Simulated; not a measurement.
# The self-interstitial O_i (6-fold void) in Na2MoO4 (Fd-3m) at charge +1

Wanted: the geometry of O_i (6-fold void) at charge +1 in Na2MoO4 (Fd-3m), and the states that it brings. We take a cell of 56 host atoms with 1 O put in.

Method: plane-wave PAW DFT, PBEsol and r2SCAN; relaxation and single points of a defect supercell at fixed charge in a uniform background.

## Step 1: The structure

The cell holds 57 atoms: 16 Na, 8 Mo and 33 O. Its edges and angles: a = 9.086 Å, b = 9.086 Å, c = 9.086 Å, α = 90.0°, β = 90.0°, γ = 90.0°. It derives from Na2MoO4 (space group Fd-3m). Nearest the centre at fractional (0.397, 0.625, 0.353): O57 at 0.00 Å, O36 at 1.98 Å, O54 at 1.98 Å, Mo20 at 1.99 Å, Mo22 at 1.99 Å, O26 at 2.19 Å, O49 at 2.19 Å, O30 at 2.37 Å. The cell carries charge +1.

The host's dielectric constants go in as inputs: 2.94 for the electrons alone, 6.43 with the ions, from a response run on this crystal (DFPT, PBEsol) at that run's own cell.

The cell's shortest repeat is 9.1 Å.

Spin is on, and the cell's moment is fixed at 1 μB.

## Step 2: Relaxing the atoms, PBEsol

Random displacements of about 0.05 Å break the site symmetry at the start, so that the relaxation can reach a distorted minimum if there is one. Forces are taken at one point at (¼, ¼, ¼). The cell holds 1 electron fewer than the neutral one, with a uniform background that keeps it neutral on the whole. The electron count is odd, so at least one spin is unpaired; this run locks the moment at 1 μB.

The input, qp1_M1.relax/input.yaml:

```yaml
crystal:
  lattice:
    - [9.08573038, 0.0, 0.0]
    - [0.0, 9.08573038, 0.0]
    - [0.0, 0.0, 9.08573038]
  atoms:
    - { symbol: Na, position: [0.125, 0.125, 0.125] }
    - { symbol: Na, position: [0.125, 0.625, 0.625] }
    - { symbol: Na, position: [0.625, 0.125, 0.625] }
    - { symbol: Na, position: [0.625, 0.625, 0.125] }
    - { symbol: Na, position: [0.125, 0.375, 0.375] }
    - { symbol: Na, position: [0.125, 0.875, 0.875] }
    - { symbol: Na, position: [0.625, 0.375, 0.875] }
    - { symbol: Na, position: [0.625, 0.875, 0.375] }
    - { symbol: Na, position: [0.375, 0.375, 0.125] }
    - { symbol: Na, position: [0.375, 0.875, 0.625] }
    - { symbol: Na, position: [0.875, 0.375, 0.625] }
    - { symbol: Na, position: [0.875, 0.875, 0.125] }
    - { symbol: Na, position: [0.375, 0.125, 0.375] }
    - { symbol: Na, position: [0.375, 0.625, 0.875] }
    - { symbol: Na, position: [0.875, 0.125, 0.875] }
    - { symbol: Na, position: [0.875, 0.625, 0.375] }
    - { symbol: Mo, position: [0.0, 0.0, 0.5] }
    - { symbol: Mo, position: [0.0, 0.5, 0.0] }
    - { symbol: Mo, position: [0.5, 0.0, 0.0] }
    - { symbol: Mo, position: [0.5, 0.5, 0.5] }
    - { symbol: Mo, position: [0.25, 0.25, 0.75] }
    - { symbol: Mo, position: [0.25, 0.75, 0.25] }
    - { symbol: Mo, position: [0.75, 0.25, 0.25] }
    - { symbol: Mo, position: [0.75, 0.75, 0.75] }
    - { symbol: O, position: [0.36275759, 0.36275759, 0.86275759] }
    - { symbol: O, position: [0.36275759, 0.86275759, 0.36275759] }
    - { symbol: O, position: [0.86275759, 0.36275759, 0.36275759] }
    - { symbol: O, position: [0.86275759, 0.86275759, 0.86275759] }
    - { symbol: O, position: [0.38724241, 0.11275759, 0.11275759] }
    - { symbol: O, position: [0.38724241, 0.61275759, 0.61275759] }
    - { symbol: O, position: [0.88724241, 0.11275759, 0.61275759] }
    - { symbol: O, position: [0.88724241, 0.61275759, 0.11275759] }
    - { symbol: O, position: [0.11275759, 0.11275759, 0.38724241] }
    - { symbol: O, position: [0.11275759, 0.61275759, 0.88724241] }
    - { symbol: O, position: [0.61275759, 0.11275759, 0.88724241] }
    - { symbol: O, position: [0.61275759, 0.61275759, 0.38724241] }
    - { symbol: O, position: [0.11275759, 0.38724241, 0.11275759] }
    - { symbol: O, position: [0.11275759, 0.88724241, 0.61275759] }
    - { symbol: O, position: [0.61275759, 0.38724241, 0.61275759] }
    - { symbol: O, position: [0.61275759, 0.88724241, 0.11275759] }
    - { symbol: O, position: [0.13724241, 0.13724241, 0.86275759] }
    - { symbol: O, position: [0.13724241, 0.63724241, 0.36275759] }
    - { symbol: O, position: [0.63724241, 0.13724241, 0.36275759] }
    - { symbol: O, position: [0.63724241, 0.63724241, 0.86275759] }
    - { symbol: O, position: [0.13724241, 0.36275759, 0.63724241] }
    - { symbol: O, position: [0.13724241, 0.86275759, 0.13724241] }
    - { symbol: O, position: [0.63724241, 0.36275759, 0.13724241] }
    - { symbol: O, position: [0.63724241, 0.86275759, 0.63724241] }
    - { symbol: O, position: [0.38724241, 0.38724241, 0.38724241] }
    - { symbol: O, position: [0.38724241, 0.88724241, 0.88724241] }
    - { symbol: O, position: [0.88724241, 0.38724241, 0.88724241] }
    - { symbol: O, position: [0.88724241, 0.88724241, 0.38724241] }
    - { symbol: O, position: [0.36275759, 0.13724241, 0.63724241] }
    - { symbol: O, position: [0.36275759, 0.63724241, 0.13724241] }
    - { symbol: O, position: [0.86275759, 0.13724241, 0.13724241] }
    - { symbol: O, position: [0.86275759, 0.63724241, 0.63724241] }
    - { symbol: O, position: [0.397476, 0.625, 0.352524] }
  host:
    repeats: [1, 1, 1]
    atoms:
      - { symbol: Na, position: [0.125, 0.125, 0.125] }
      - { symbol: Na, position: [0.125, 0.625, 0.625] }
      # ... 54 more atoms of the perfect host
total_charge: 1
basis:
  ecutwfc: 420
  xc_grid: 2
hamiltonian:
  xc: pbesol
kpoints:
  mp_grid: { grid: [1, 1, 1], shift: [0.25, 0.25, 0.25] }
magnetization:
  spin_polarized: true
  initial_magnetization: 1
  spin_locking: { lock_magnetization: hard }
scf:
  occupations: { method: fixed }
  max_iter: 100
output:
  forces: true
  charged_corrections:
    epsilon: 2.94
    static_epsilon: 6.43
    defect_position: [0.397476, 0.625, 0.352524]
relax:
  f_tol: 0.02
  max_steps: 80
  random_displacement: { amplitude: 0.05, seed: 7896 }
checkpoint:
  write: "../qp1_M1.relax.run"
  compress: false
  write_wavefunctions: true
  write_every: 100000
```

Started as:

```console
$ dft run input.yaml --threads 4 --pin off --max-ram 7536MiB --backend cpu --events-out ev --progress --plain --runs-dir out
```

Numbers of over 12 decimals in the logs are rounded to 6 here.

Output:

```text
[... repeated set-up lines and file paths are left out, and long positions are rounded to six places ...]
Engine: dft, aarch64-unknown-linux-gnu
Pseudopotentials: kind: paw
Pseudopotential: Na, paw, valence charge 9, recommended cutoff 420 eV (normal), Na.paw
Pseudopotential: Mo, paw, valence charge 14, recommended cutoff 420 eV (normal), Mo.paw
Pseudopotential: O, paw, valence charge 6, recommended cutoff 420 eV (normal), O.paw
Functional definition: PBEsol
  exchange = pbesol_x
  correlation = pbesol_c
Crystal: 57 atoms, lattice volume = 750.032 Å³
Basis set: ecut = 420 eV, 14771 PW (Γ), exchange–correlation on 128×128×128 points (8 copies of the dense FFT grid, shifted against one another)
Bands: 284, of which v1, the nominal top of the filled ones, is band 227 counted from 1 (226 counted from 0)
Symmetry: 1 space group operations
k-points: 1
Non-local potential: Na, projectors of the file, l = 0: 3, l = 1: 2, l = 2: 1
Non-local potential: Mo, projectors of the file, l = 0: 3, l = 1: 2, l = 2: 2, l = 3: 1
Non-local potential: O, projectors of the file, l = 0: 2, l = 1: 2, l = 2: 1
PAW form: soft (Blöchl's): semilocal exchange-correlation on the pseudo side does not see the compensation charge
PAW frozen core: Na, regenerated for the run's functional, and the local potential with it (the file was generated under x = pbe(κ = 0.804, μ = 0.219515), c = pbe(β = 0.066725))
PAW frozen core: Mo, regenerated for the run's functional, and the local potential with it (the file was generated under x = pbe(κ = 0.804, μ = 0.219515), c = pbe(β = 0.066725))
PAW frozen core: O, regenerated for the run's functional, and the local potential with it (the file was generated under x = pbe(κ = 0.804, μ = 0.219515), c = pbe(β = 0.066725))
PAW one-centre angular grid: Na, 110 points (default); XC on 64 Gauss nodes
PAW one-centre angular grid: Mo, 590 points (default); XC on 64 Gauss nodes
PAW one-centre angular grid: O, 110 points (default); XC on 64 Gauss nodes
Initial density: superposition of atomic densities (chi_scale 0.1, normalization cell, long waves kept (reshape's long-wave potential 0.28 eV rms))
Starting moments: Σ|m| = 1 μB on 57 of 57 sites
Initial wavefunctions: pseudopotential atomic-orbital guess
Functional: x = pbesol(κ = 0.804, μ = 0.123457), c = pbesol(β = 0.046)
SCF iter   1: F=—  HF=-81387.047023 eV  |F-HF|=—  |Δ(HF+E_count)|=         —  Δρ=6.61e-2 (↑6.08e-2 ↓6.61e-2)  dr2=2.13e2  dr2_m=7.71e-1  M=1.000 μB ∫|m|=1.075 μB  β_m=0.30  ethr=3.10e-3  ⟨swp⟩=5.0  Hψ=1470  notcnv=0  defer=106
preconditioner: auto → Resta (q_TF=auto, 2.508 Å⁻¹)  ε∞=4.0  [insulator: Δε(μ)=0.099 eV  Ē_g=12.732 eV  n_scr=202 (ndim 8)  ℏωp=21.9 eV  f_vac=0.000  ε∞_Penn≈4.0]
spin=Collinear: Resta preconditioning applied to the charge; magnetization (m = ρ↑ − ρ↓) channel mixes plain (no charge-response kernel on spin).
SCF iter   2: F=—  HF=-81347.300508 eV  |F-HF|=—  |Δ(HF+E_count)|=    3.97e1  Δρ=3.30e-2 (↑3.30e-2 ↓3.26e-2)  dr2=4.36e1  dr2_m=2.70e-1  M=1.000 μB ∫|m|=1.133 μB  β_m=0.38  ethr=3.10e-3  ⟨swp⟩=3.0  Hψ=1014  notcnv=0  defer=108
SCF iter   3: F=—  HF=-81336.916594 eV  |F-HF|=—  |Δ(HF+E_count)|=    1.04e1  Δρ=2.06e-2 (↑2.00e-2 ↓2.06e-2)  dr2=1.43e1  dr2_m=2.36e-1  M=1.000 μB ∫|m|=1.132 μB  β_m=0.42  ethr=3.10e-3  ⟨swp⟩=3.0  Hψ=986  notcnv=0  defer=105
SCF iter   4: F=—  HF=-81334.942970 eV  |F-HF|=—  |Δ(HF+E_count)|=    1.97e0  Δρ=2.03e-2 (↑2.03e-2 ↓2.01e-2)  dr2=1.38e1  dr2_m=6.77e-2  M=1.000 μB ∫|m|=1.187 μB  β_m=0.38  ethr=3.10e-3  ⟨swp⟩=3.0  Hψ=804  notcnv=0  defer=108
SCF iter   5: F=—  HF=-81333.476676 eV  |F-HF|=—  |Δ(HF+E_count)|=    1.47e0  Δρ=1.15e-2 (↑1.15e-2 ↓9.83e-3)  dr2=3.88e0  dr2_m=3.54e-2  M=1.000 μB ∫|m|=1.247 μB  β_m=0.39  ethr=3.04e-3  ⟨swp⟩=2.0  Hψ=874  notcnv=0  defer=105
SCF iter   6: F=—  HF=-81333.096093 eV  |F-HF|=—  |Δ(HF+E_count)|=   3.81e-1  Δρ=7.82e-3 (↑7.82e-3 ↓6.67e-3)  dr2=1.24e0  dr2_m=5.94e-2  M=1.000 μB ∫|m|=1.400 μB  β_m=0.38  ethr=8.57e-4  ⟨swp⟩=2.0  Hψ=662  notcnv=0  defer=109
SCF iter   7: F=—  HF=-81333.005733 eV  |F-HF|=—  |Δ(HF+E_count)|=   9.04e-2  Δρ=1.24e-2 (↑1.24e-2 ↓2.77e-3)  dr2=2.03e0  dr2_m=2.77e-1  M=1.000 μB ∫|m|=2.601 μB  β_m=0.43  ethr=2.74e-4  ⟨swp⟩=2.0  Hψ=839  notcnv=0  defer=110
SCF iter   8: F=—  HF=-81333.038698 eV  |F-HF|=—  |Δ(HF+E_count)|=   3.30e-2  Δρ=7.26e-3 (↑7.26e-3 ↓3.62e-3)  dr2=6.49e-1  dr2_m=9.77e-2  M=1.000 μB ∫|m|=1.810 μB  β_m=0.41  ethr=2.74e-4  ⟨swp⟩=2.0  Hψ=660  notcnv=0  defer=111
SCF iter   9: F=—  HF=-81333.027345 eV  |F-HF|=—  |Δ(HF+E_count)|=   1.14e-2  Δρ=6.84e-3 (↑6.84e-3 ↓2.65e-3)  dr2=2.64e-1  dr2_m=1.28e-1  M=1.000 μB ∫|m|=2.110 μB  β_m=0.54  ethr=1.43e-4  ⟨swp⟩=2.0  Hψ=837  notcnv=0  defer=110
SCF iter  10: F=—  HF=-81333.094573 eV  |F-HF|=—  |Δ(HF+E_count)|=   6.72e-2  Δρ=5.29e-3 (↑5.29e-3 ↓2.91e-3)  dr2=2.33e-1  dr2_m=8.34e-2  M=1.000 μB ∫|m|=2.357 μB  β_m=0.51  ethr=5.82e-5  ⟨swp⟩=3.0  Hψ=732  notcnv=0  defer=111
SCF iter  11: F=—  HF=-81333.138714 eV  |F-HF|=—  |Δ(HF+E_count)|=   4.41e-2  Δρ=3.56e-3 (↑3.56e-3 ↓1.96e-3)  dr2=1.71e-1  dr2_m=2.50e-2  M=1.000 μB ∫|m|=2.540 μB  β_m=0.54  ethr=5.15e-5  ⟨swp⟩=3.0  Hψ=733  notcnv=0  defer=111
SCF iter  12: F=—  HF=-81333.133103 eV  |F-HF|=—  |Δ(HF+E_count)|=   5.61e-3  Δρ=2.41e-3 (↑2.41e-3 ↓1.12e-3)  dr2=6.80e-2  dr2_m=1.36e-2  M=1.000 μB ∫|m|=2.636 μB  β_m=0.55  ethr=3.78e-5  ⟨swp⟩=2.0  Hψ=871  notcnv=0  defer=111
SCF iter  13: F=—  HF=-81333.130472 eV  |F-HF|=—  |Δ(HF+E_count)|=   2.63e-3  Δρ=2.06e-3 (↑2.06e-3 ↓5.00e-4)  dr2=4.27e-2  dr2_m=9.27e-3  M=1.000 μB ∫|m|=2.604 μB  β_m=0.68  ethr=1.50e-5  ⟨swp⟩=2.0  Hψ=692  notcnv=0  defer=111
SCF iter  14: F=—  HF=-81333.131159 eV  |F-HF|=—  |Δ(HF+E_count)|=   6.86e-4  Δρ=1.71e-3 (↑1.71e-3 ↓3.80e-4)  dr2=3.44e-2  dr2_m=5.83e-3  M=1.000 μB ∫|m|=2.614 μB  β_m=0.78  ethr=9.43e-6  ⟨swp⟩=2.0  Hψ=599  notcnv=0  defer=111
SCF iter  15: F=—  HF=-81333.130982 eV  |F-HF|=—  |Δ(HF+E_count)|=   1.77e-4  Δρ=1.31e-3 (↑1.31e-3 ↓7.37e-4)  dr2=1.93e-2  dr2_m=4.44e-3  M=1.000 μB ∫|m|=2.623 μB  β_m=0.19  ethr=7.60e-6  ⟨swp⟩=2.0  Hψ=727  notcnv=0  defer=111
SCF iter  16: F=—  HF=-81333.129939 eV  |F-HF|=—  |Δ(HF+E_count)|=   1.04e-3  Δρ=8.86e-4 (↑8.86e-4 ↓3.96e-4)  dr2=7.55e-3  dr2_m=2.11e-3  M=1.000 μB ∫|m|=2.629 μB  β_m=0.56  ethr=4.27e-6  ⟨swp⟩=2.0  Hψ=693  notcnv=0  defer=111
SCF iter  17: F=—  HF=-81333.131697 eV  |F-HF|=—  |Δ(HF+E_count)|=   1.76e-3  Δρ=3.62e-4 (↑3.62e-4 ↓2.21e-4)  dr2=8.35e-4  dr2_m=4.50e-4  M=1.000 μB ∫|m|=2.651 μB  β_m=0.64  ethr=1.67e-6  ⟨swp⟩=2.0  Hψ=729  notcnv=0  defer=111
[...]
relax step  26: F+E_penalty+E_count = -81337.64173231 eV  Δ(F+E_penalty+E_count) = +7.731e-5 eV  max|allowed force component| = 3.674e-2 eV/Å  Δτ_max = 0.0141 Å  (8 SCF iters, rejected (line search))
relax step  27: F+E_penalty+E_count = -81337.64180975 eV  Δ(F+E_penalty+E_count) = -1.339e-7 eV  max|allowed force component| = 2.077e-2 eV/Å  Δτ_max = 0.0000 Å  (8 SCF iters, accepted)
relax step  28: F+E_penalty+E_count = -81337.64173266 eV  Δ(F+E_penalty+E_count) = +7.709e-5 eV  max|allowed force component| = 3.713e-2 eV/Å  Δτ_max = 0.0143 Å  (8 SCF iters, rejected (line search))
SCF iter   1: F=—  HF=-81337.639997 eV  |F-HF|=—  |Δ(HF+E_count)|=         —  Δρ=2.82e-4 (↑2.82e-4 ↓2.50e-4)  dr2=5.47e-4  dr2_m=2.28e-4  M=1.000 μB ∫|m|=1.134 μB  β_m=0.30  ethr=1.15e-6  ⟨swp⟩=4.0  Hψ=1127  notcnv=0  defer=111
SCF iter   2: F=—  HF=-81337.640011 eV  |F-HF|=—  |Δ(HF+E_count)|=   1.48e-5  Δρ=2.01e-4 (↑2.01e-4 ↓1.62e-4)  dr2=1.70e-4  dr2_m=1.15e-4  M=1.000 μB ∫|m|=1.134 μB  β_m=0.49  ethr=1.21e-7  ⟨swp⟩=2.0  Hψ=758  notcnv=0  defer=103
SCF iter   3: F=—  HF=-81337.640061 eV  |F-HF|=—  |Δ(HF+E_count)|=   4.97e-5  Δρ=8.15e-5 (↑7.92e-5 ↓8.15e-5)  dr2=9.53e-5  dr2_m=1.78e-5  M=1.000 μB ∫|m|=1.134 μB  β_m=0.48  ethr=3.76e-8  ⟨swp⟩=2.0  Hψ=815  notcnv=0  defer=103
SCF iter   4: F=—  HF=-81337.641850 eV  |F-HF|=—  |Δ(HF+E_count)|=   1.79e-3  Δρ=1.48e-5 (↑1.28e-5 ↓1.48e-5)  dr2=3.61e-6  dr2_m=3.72e-7  M=1.000 μB ∫|m|=1.134 μB  β_m=0.51  ethr=2.10e-8  ⟨swp⟩=2.0  Hψ=819  notcnv=0  defer=103
SCF iter   5: F=—  HF=-81337.641850 eV  |F-HF|=—  |Δ(HF+E_count)|=   1.04e-7  Δρ=8.93e-6 (↑7.20e-6 ↓8.93e-6)  dr2=1.11e-6  dr2_m=1.45e-7  M=1.000 μB ∫|m|=1.134 μB  β_m=0.61  ethr=7.97e-10  ⟨swp⟩=2.0  Hψ=822  notcnv=0  defer=103
SCF iter   6: F=—  HF=-81337.641850 eV  |F-HF|=—  |Δ(HF+E_count)|=   8.77e-8  Δρ=4.13e-6 (↑3.45e-6 ↓4.13e-6)  dr2=3.23e-7  dr2_m=2.77e-8  M=1.000 μB ∫|m|=1.134 μB  β_m=0.61  ethr=2.46e-10  ⟨swp⟩=2.0  Hψ=821  notcnv=0  defer=103
iter 7 did not close the SCF: its close was put off for a magnetic moment that had not settled (scf_convergence_deferred on its scf_iter line)
SCF iter   7: F=-81337.641850 eV  HF=-81337.641850 eV  |F-HF|=2.60e-8  |Δ(HF+E_count)|=   1.91e-9  Δρ=1.56e-6 (↑1.20e-6 ↓1.56e-6)  dr2=5.97e-8  dr2_m=2.71e-9  M=1.000 μB ∫|m|=1.134 μB  β_m=0.59  ethr=2.21e-11  ⟨swp⟩=3.5  Hψ=1435  notcnv=0
SCF iter   8: F=-81337.641850 eV  HF=-81337.641850 eV  |F-HF|=1.64e-9  |Δ(HF+E_count)|=  8.73e-10  Δρ=5.75e-7 (↑4.73e-7 ↓5.75e-7)  dr2=8.43e-9  dr2_m=2.88e-10  M=1.000 μB ∫|m|=1.134 μB  ethr=1.32e-11  ⟨swp⟩=1.0  Hψ=1398  notcnv=0
SCF 29 converged in 8 iterations: F = -81337.641850 eV  dr2 = 8.43e-9
relax step  29: F+E_penalty+E_count = -81337.64185020 eV  Δ(F+E_penalty+E_count) = -4.045e-5 eV  max|allowed force component| = 3.852e-3 eV/Å  Δτ_max = 0.0067 Å  (8 SCF iters, accepted)
NSCF: frozen V_eff on 1 k-points
the band table was solved once a step of the walk had ended and its energy, with any forces and stress, was formed, with the checks that follow a solve (2270 applications of the Hamiltonian). They found nothing against the state; [...]
SCF converged after 8 iterations
Stability checked in part: among states of this total moment the steps that led to this state did not find it unstable. No probe was made; neither looks for a lower state of another moment (fixed_total_moment; see scf.lower_state_search)
Magnetization: 1.0000 μB (227.0000 up, 226.0000 down)
Absolute magnetization: 1.1361 μB (∫|ρ↑−ρ↓|, with the PAW one-centre terms)
Spin contamination: 0.0032 ħ² per cell (⟨S²⟩ above its minimum at these occupations)
Per-site moments (μB) at R_I (Å): [(4.235508661528591e-5, 0.973948), (0.000148346, 0.964740), (-6.759157352404498e-6, 0.964148), [... 54 left out ...]
Free energy (F): -81337.641850 eV
Harris-Foulkes:  -81337.641850 eV  (|F-HF|=1.64e-9)
Internal energy: -81337.641850 eV  (E = F + TS)
E sigma→0 (E₀):  -81337.641850 eV
Fermi energy:    4.334468 (↑ 4.334468, ↓ 4.323756) eV
--- Per-component energies (eV) ---
  E_band       = -5539.895845
  E_kinetic    = 11184.009402
  E_local      = -41941.140695  (includes V_loc(G=0)·N_el)
  E_nonlocal   = 4589.866206
  E_hartree    = 14622.451552
  E_xc         = -4455.040110
  E_vxc        = -5675.336016  (∫ρ·V_xc dr)
  E_paw        = -34216.969140  (= ΣΔE_a)
  E_vpaw       = -2942.280034  (= ΣTr[D̂ρ^β])
  E_aug_tail   = 0.081983  (compensation charges beyond the density's cutoff)
  E_ewald      = -31124.615044
  E_core_change = 3.713996  (= ΣΔE_core)
  E_smearing   = -0.000000  (= −TS)
  E_closure    = 0.000000  (closes the sum)
  E_deformation_potential = 14.096452  (in the stress; not in F)
  Σ components = -81337.641850   (vs F -81337.641850, Δ=0.00e0)
--- Forces (eV/Å), atoms counted from 1 ---
  atom   1  Na     0.00011654     0.00046029    -0.00014728
  atom   2  Na     0.00008123    -0.00034553     0.00014019
  [... 1 atom left out ...]
  atom   4  Na     0.00005198    -0.00052019     0.00052714
  [... 15 atoms left out ...]
  atom  20  Mo     0.00266436    -0.00129662    -0.00117987
  [... 1 atom left out ...]
  atom  22  Mo    -0.00282503     0.00107825     0.00178239
  [... 3 atoms left out ...]
  atom  26  O     -0.00014812     0.00050985    -0.00035294
  [... 3 atoms left out ...]
  atom  30  O      0.00002765     0.00105087     0.00034046
  [... 5 atoms left out ...]
  atom  36  O      0.00062085    -0.00230347     0.00145601
  [... 5 atoms left out ...]
  atom  42  O      0.00043440     0.00121978    -0.00118238
  [... 6 atoms left out ...]
  atom  49  O      0.00118004     0.00076968     0.00006561
  [... 4 atoms left out ...]
  atom  54  O      0.00137014    -0.00172001    -0.00193010
  [... 2 atoms left out ...]
  atom  57  O     -0.00385591     0.00049604     0.00030138
  max |Σ_I F_I| component: 1.96e-4 eV/Å
--- Charged-cell corrections in eV (Makov–Payne, q = +1.000 e, ε = 6.430) ---
  F (periodic)     = -81337.641850  (uncorrected; the corrections below are reported, never added to it)
  E_corr1          = +0.349668  (monopole, q²α_M/2εL)
  F Makov-Payne    = -81337.292182  (F + E_corr1; no measured alignment; for a localised charge, not one spread in a band: unchecked)
  no potential alignment in this run, which stands beside a crystal: run the host's input off dft write-host-input, and read the two finished runs by dft place-levels (neither reads a slab, a wire or a sheet, whose cell leaves a vacuum)
--- Band table (eV) ---
  k-point 0 ↑: bands = ["-56.7746", "-55.9225", "-55.8740", "-55.8293", [... 276 left out ...] "14.3614", "14.4336", "14.5893", "14.7615"]
  k-point 0 ↓: bands = ["-56.7832", "-55.9289", "-55.8777", "-55.8307", [... 276 left out ...] "14.3691", "14.4390", "14.5967", "14.7732"]
--- Relaxed structure (29 steps of the walk, 24 accepted, 0 SCFs on fresh bases) ---
  F+E_penalty+E_count = -81337.64185020 eV   max|allowed force component| = 3.852e-3 eV/Å
  atoms:
    - { symbol: Na, position: [0.119773, 0.126838, 0.124278] }
    - { symbol: Na, position: [0.116012, 0.622958, 0.629128] }
    [... 1 atom left out ...]
    - { symbol: Na, position: [0.628876, 0.634447, 0.103150] }
    [... 15 atoms left out ...]
    - { symbol: Mo, position: [0.484961, 0.489268, 0.510327] }
    [... 1 atom left out ...]
    - { symbol: Mo, position: [0.251501, 0.751460, 0.249600] }
    [... 3 atoms left out ...]
    - { symbol: O, position: [0.362424, 0.866227, 0.361851] }
    [... 3 atoms left out ...]
    - { symbol: O, position: [0.378223, 0.603557, 0.621560] }
    [... 5 atoms left out ...]
    - { symbol: O, position: [0.664602, 0.569448, 0.408002] }
    [... 5 atoms left out ...]
    - { symbol: O, position: [0.147939, 0.634754, 0.366210] }
    [... 6 atoms left out ...]
    - { symbol: O, position: [0.377013, 0.379777, 0.396589] }
    [... 4 atoms left out ...]
    - { symbol: O, position: [0.366654, 0.638351, 0.137870] }
    [... 2 atoms left out ...]
    - { symbol: O, position: [0.548512, 0.653951, 0.362317] }
```

Run time: 19 min. Hardware: 4 threads of Arm Neoverse N1, shared host; peak memory 2.5 GiB; 76 min of CPU time.

(Part 1 of 2 ends here.)

[Logs are printed without paths, hosts, clocks, repeated set-up lines and the standing remarks that a program may print on its own settings, such as how far it seeks lower states.]

[Hosts, paths, dates, database ids (printed as entryN), source tags and the programs' standing remarks are cut or masked in the printed files.]

[A defect's name tells the site on which it was built; relaxed atoms can leave that site.]

[For some hosts the program warned that the k-mesh of the response run may be too coarse for force constants and the static dielectric constant; such warnings are not shown here.]
